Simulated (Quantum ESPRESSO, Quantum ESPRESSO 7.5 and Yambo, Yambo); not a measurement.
## Te2Mo (P6_3/mmc): Bethe-Salpeter spectra with Yambo

Wanted: excitons and ε₂ of Te2Mo (P6_3/mmc), with cost.

Program: Quantum ESPRESSO 7.5 and Yambo 5.3.0. Level of theory: PBE and many-body steps on it, plane waves. Results are calculated unless marked as measured.

Report form: the programs' logs are mostly left out.

## 1. The structure

It takes space group P6_3/mmc (No. 194, hexagonal). Conventional cell: a = 3.518 Å, b = 3.518 Å, c = 13.974 Å, α = 90.00°, β = 90.00°, γ = 120.00°. Nearest to Te lie 3 Mo at 2.72 Å. Nearest to Mo lie 6 Te at 2.72 Å. Farther neighbours and most contacts between anions are not listed.

The cell and positions come from the Crystallography Open Database and are kept as given unless a step says otherwise. Spin-orbit coupling is left out unless a step names it.

## 2. Empty states on the mesh, 3×3×1 mesh, 182 bands

This step: Quantum ESPRESSO 7.5; DFT, PBE, plane waves, norm-conserving pseudopotentials.

The sums over transitions need many empty states on a uniform mesh; this step solves for them.

The input, pw.in:

```
&control
  calculation = 'nscf'
  prefix = 'x'
  outdir = 'o'
  pseudo_dir = 'pseudo'
/
&system
  ibrav = 0
  nat = 6
  ntyp = 2
  ecutwfc = 88.0
  nbnd = 182
  force_symmorphic = .true.
/
&electrons
  conv_thr = 1e-9
  electron_maxstep = 80
  diago_full_acc = .true.
  diago_thr_init = 5e-6
/
ATOMIC_SPECIES
  Te 127.6 Te.upf
  Mo 95.95 Mo.upf
CELL_PARAMETERS angstrom
  3.5182000000 -0.0000000000 0.0000000000
  -1.7591000000 3.0468505756 0.0000000000
  0.0000000000 0.0000000000 13.9736000000
ATOMIC_POSITIONS crystal
  Te 0.3333333333 0.6666666667 0.6210000000
  Te 0.6666666667 0.3333333333 0.1210000000
  Te 0.3333333333 0.6666666667 0.8790000000
  Te 0.6666666667 0.3333333333 0.3790000000
  Mo 0.3333333333 0.6666666667 0.2500000000
  Mo 0.6666666667 0.3333333333 0.7500000000
K_POINTS automatic
  3 3 1 0 0 0
```

The run is started by

```console
> OMP_NUM_THREADS=1 mpirun -n 8 pw.x -nk 4 -in pw.in > pw.out
```

Elapsed: 24 s, on 8 MPI ranks of Arm Neoverse V2, shared host; peak memory 1.2 GiB; 3.1 min of CPU time.

This step gave:

```yaml
gap: 0.9746 eV
k_of_the_valence_top: 0, 0, 0
k_of_the_conduction_bottom: 0.3333, 0.3333, 0
least_direct_gap: 1.038 eV
k_points_computed: 3
lowest_point_of_the_top_converged_band_above_the_valence_top: 39.07 eV
```

On this mesh the gap is 0.975 eV.

The density comes from a self-consistent run that is not shown.

## 3. Conversion and set-up

This step: Yambo 5.3.0; conversion and set-up on PBE, plane waves, norm-conserving pseudopotentials.

The states are converted to the many-body program's format and the q mesh is built.

The run is started by

```console
> (cd o/x.save; p2y > p2y.log; mv SAVE ../..); yambo > setup.log
```

## 4. Screening and self-energy, 3×3×1 mesh, 182 bands, screening to 95.2 eV

G0W0 replaces the xc potential by the self-energy, built once from these orbitals. Only a window of levels is corrected, while the sums run over the empty bands that the input names.

This step: G0W0 on PBE, plane waves, norm-conserving pseudopotentials.

The input, gw1.in:

```
HF_and_locXC
gw0
dyson
ppa
em1d
rim_cut
RandQpts= 1000000
RandGvec= 1 RL
EXXRLvcs= 88 Ry
VXCRLvcs= 352 Ry
Chimod= "HARTREE"
% BndsRnXp
 1 | 182 |
%
NGsBlkXp= 7 Ry
% LongDrXp
 1 | 1 | 1 |
%
% GbndRnge
 1 | 182 |
%
DysSolver= "n"
ExtendOut
PPAPntXp= 27.21138 eV
% QPkrange
 1 | 1 | 61 | 64 |
 3 | 3 | 61 | 64 |
%
```

The run is started by

```console
> OMP_NUM_THREADS=2 mpirun -n 4 yambo -F gw1.in -J gw1 -C gw1 > gw1.log
```

This step gave:

```
G0W0 gap on the points computed              : 1.425 eV
starting gap on the mesh                     : 0.9746 eV
k of the valence top                         : 0, 0, 0
k of the conduction bottom                   : 0.3333, 0.3333, 0
least direct G0W0 gap on the computed points : 1.471 eV
```

The gap on the mesh goes from 0.97 eV to 1.42 eV, a correction of +0.45 eV.

The gap opens by 0.450 eV; the next steps shift the empty bands rigidly by 0.433 eV, the correction at the start's least direct gap. The exciton steps add spin-orbit coupling, which this shift does not hold.

## 5. Empty states on the mesh, 3×3×1 mesh, 194 bands

This step: Quantum ESPRESSO 7.5; DFT, PBE with spin-orbit coupling, plane waves, norm-conserving pseudopotentials.

pw.in, as its differences from that of step 2:

```diff
@@ -11,4 +11,6 @@
   ecutwfc = 88.0
-  nbnd = 182
+  nbnd = 194
   force_symmorphic = .true.
+  noncolin = .true.
+  lspinorb = .true.
 /
```

The run is started by

```console
> OMP_NUM_THREADS=1 mpirun -n 8 pw.x -nk 4 -in pw.in > pw.out
```

The job ended after 30 s (8 MPI ranks; peak memory 2 GiB; 3.9 min of CPU time).

Numbers from this step:

* gap: 0.9280 eV
* k of the valence top: 0, 0, 0
* k of the conduction bottom: 0.3333, 0.3333, 0
* least direct gap: 0.9720 eV
* k points computed: 3
* lowest point of the top converged band, above the valence top: 14.74 eV

On this mesh the gap is 0.928 eV.

The density comes from a self-consistent run that is not shown, made with spin-orbit coupling and fully relativistic files.

## 6. Conversion and set-up

This step: Yambo 5.3.0; conversion and set-up on PBE with spin-orbit coupling, plane waves, norm-conserving pseudopotentials.

The run is started by

```console
> (cd o/x.save; p2y > p2y.log; mv SAVE ../..); yambo > setup.log
```

## 7. Excitons

Light makes an electron and a hole together. The Bethe-Salpeter equation adds their screened attraction and their exchange, in a window of bands around the gap.

This step: Bethe-Salpeter equation on PBE with a scissors shift with spin-orbit coupling, plane waves, norm-conserving pseudopotentials.

The input, bse3.in:

```
optics
bss
bse
em1s
dipoles
rim_cut
RandQpts= 1000000
RandGvec= 1 RL
Chimod= "HARTREE"
BSKmod= "SEX"
BSEmod= "resonant"
BSSmod= "d"
BSENGexx= 20 Ry
BSENGBlk= 4 Ry
% BSEQptR
 1 | 1 |
%
% BSEBands
 115 | 132 |
%
% BEnRange
 0 | 4 | eV
%
% BDmRange
 0.1 | 0.1 | eV
%
BEnSteps= 81
% BLongDir
 1 | 0 | 0 |
%
% BndsRnXs
 89 | 194 |
%
NGsBlkXs= 4 Ry
% LongDrXs
 1 | 1 | 1 |
%
% KfnQP_E
 0.433 | 1.0 | 1.0 |
%
WRbsWF
FFTGvecs= 40 Ry
```

The run is started by

```console
> OMP_NUM_THREADS=4 mpirun -n 2 yambo -F bse3.in -J bse3 -C bse3 > bse3.log
```

This step gave:

```yaml
transitions_in_the_window: 720
direct_gap_of_the_transition_levels: 1.405 eV
lowest_state: 1.085 eV
first_strong_exciton_over_a_fiftieth_of_the_strongest_listed: 1.101 eV
binding_of_the_lowest_state_below_the_direct_gap: 0.3198 eV
coulomb_term_of_one_mesh_cell: 0.1940 eV
```

The binding is 1.6 times the screened Coulomb term of one mesh cell (0.19 eV), so it is not shown settled.

The lowest state lies at 1.085 eV, 0.320 eV under the direct gap.

Lines within 3 meV are set at the lowest of them, and the highest group, which the list may cut short, is left out. Lines of the exciton spectrum (strongest = 100):

```
position (eV)  lines merged  strength, relative
        1.085             4                 0.0
        1.101             4                  73
        1.223             4                 0.0
        1.304             4                 100
        1.422             2                  21
        1.429             3                 0.0
        1.453             1                 0.0
        1.458             1                 0.0
```

Field along x; broadening 0.1 eV; transition window only. Limits: finite bands, cutoff and mesh; coarse k mesh; exciton not shown settled in the k mesh. ε₂ against photon energy; read off at these points:

```
photon energy (eV)    BSE  no electron-hole interaction
              0.00  0.482                         0.363
              0.10  0.559                         0.410
              0.20  0.657                         0.468
              0.30  0.787                         0.540
              0.45   1.08                         0.687
              0.55   1.39                         0.825
              0.65   1.88                          1.01
              0.75   2.72                          1.29
              0.85   4.40                          1.70
              0.95   8.52                          2.36
              1.10   25.6                          4.57
              1.20   24.2                          8.50
              1.30   33.7                          19.8
              1.40   23.3                          41.7
              1.50   15.3                          25.6
              1.60   11.5                          16.4
              1.75   5.67                          25.1
              1.85   4.00                          13.3
              1.95   3.61                          7.05
              2.05   4.42                          4.48
              2.15   5.99                          3.60
              2.25   7.66                          3.80
              2.40   17.1                          4.74
              2.50   28.6                          6.09
              2.60   18.8                          10.6
              2.70   16.8                          17.1
              2.80   22.3                          23.6
              2.90   26.5                          23.1
              3.00   32.8                          22.2
              3.05   27.0                          20.0
              3.15   15.7                          23.6
              3.25   9.68                          26.6
              3.35   7.23                          16.2
              3.45   5.56                          11.5
              3.55   5.12                          7.62
              3.70   5.51                          4.33
              3.80   2.87                          4.73
              3.90   2.07                          6.80
              4.00   1.99                          6.50
```

## 8. Spectrum in a wider window

The input, bse4.in:

```
optics
bss
bse
em1s
dipoles
rim_cut
RandQpts= 1000000
RandGvec= 1 RL
Chimod= "HARTREE"
BSKmod= "SEX"
BSEmod= "resonant"
BSSmod= "h"
BSENGexx= 20 Ry
BSENGBlk= 4 Ry
% BSEQptR
 1 | 1 |
%
% BSEBands
 101 | 142 |
%
% BEnRange
 0 | 6 | eV
%
% BDmRange
 0.1 | 0.1 | eV
%
BEnSteps= 121
% BLongDir
 1 | 0 | 0 |
%
% BndsRnXs
 89 | 194 |
%
NGsBlkXs= 4 Ry
% LongDrXs
 1 | 1 | 1 |
%
% KfnQP_E
 0.433 | 1.0 | 1.0 |
%
BSHayTrs= -0.02
FFTGvecs= 40 Ry
```

The run is started by

```console
> OMP_NUM_THREADS=4 mpirun -n 2 yambo -F bse4.in -J bse4,bse3_W -C bse4 > bse4.log
```

This step gave:

```
transitions in the window           : 3888
direct gap of the transition levels : 1.405 eV
```

The ε₂ has structure finer than the step of the table below, so its rows give means over 0.2 eV, whole bins alone (the curve runs from 0 to 6 eV). Peaks (eV: height): BSE 1.30: 35.5, 2.50: 29.9, 2.95: 38.3, 4.70: 19.1; no electron-hole interaction 1.40: 41.8, 1.75: 25.2, 3.20: 29.5, 4.85: 20.2.

Field along x; broadening 0.1 eV; transition window only. Limits: finite bands, cutoff and mesh; coarse k mesh; exciton not shown settled in the k mesh. Table of ε₂ by photon energy; means over each step:

```
photon energy (eV)    BSE  no electron-hole interaction
               0.2  0.734                         0.504
               0.4   1.07                         0.673
               0.6   1.79                         0.964
               0.8   3.96                          1.55
               1.0   15.4                          3.07
               1.2   28.6                          9.90
               1.4   24.8                          33.3
               1.6   11.7                          19.4
               1.8   5.18                          18.6
               2.0   4.45                          6.01
               2.2   7.46                          3.87
               2.4   19.0                          5.01
               2.6   21.8                          11.2
               2.8   24.5                          23.2
               3.0   32.4                          23.2
               3.2   14.4                          26.0
               3.4   7.85                          14.8
               3.6   9.14                          7.61
               3.8   5.47                          7.44
               4.0   3.76                          8.49
               4.2   5.93                          5.70
               4.4   11.7                          9.45
               4.6   15.8                          13.9
               4.8   14.0                          18.0
               5.0   7.04                          13.1
               5.2   5.60                          7.21
               5.4   4.89                          5.29
               5.6   4.51                          5.88
               5.8   5.92                          5.82
```

## 9. The runs together

```
                       run   mesh  transitions  broadening (eV)  direct gap (eV)  lowest state (eV)  binding (eV)  mesh cell's term (eV)  tallest peak (eV)  height
                  excitons  3×3×1          720              0.1            1.405              1.085         0.320                  0.194               1.30    33.7
spectrum in a wider window  3×3×1         3888              0.1            1.405                  -             -                      -               2.95    38.3
```

## 10. What came out

```json
{
 "excitons": "lowest state 1.085 eV (not settled in the k mesh)",
 "spectrum in a wider window": "tallest peak 3.0 eV"
}
```

What this shows: On the 3×3×1 mesh the lowest exciton lies at 1.085 eV, 0.320 eV below the direct gap; one cell of the mesh carries a screened Coulomb term of 0.19 eV by a cubic estimate, rough for this lattice, so this binding is not shown settled. That state is dark or weak; the first strong one lies at 1.101 eV. Bindings below are those of the lowest state. Spectrum in a wider window, against «excitons (3×3×1)»: the tallest peak goes from 1.30 eV to 2.95 eV (keys changed: BSEBands, BSSmod, BEnSteps, BEnRange, BSHayTrs and the band window). Lines within a few meV of each other can be one level split by numerical noise, or distinct levels. Screening is static and electronic alone, and only transitions inside the band window count. The 3×3×1 mesh is coarse for this cell, which bears on the long-range parts of exchange and screening.

[Paths, hosts, dates, memory and timing lines, banners, echoed tables and standing remarks are left out of the program output.]

[Logs are printed without paths, hosts, clocks, repeated set-up lines and the standing remarks that a program may print on its own settings, such as how far it seeks lower states.]

[Runs of the session that timed out or met a known fault of the program may be left out.]

[Hosts, paths, dates, database ids (printed as entryN), source tags and the programs' standing remarks are cut or masked in the printed files.]
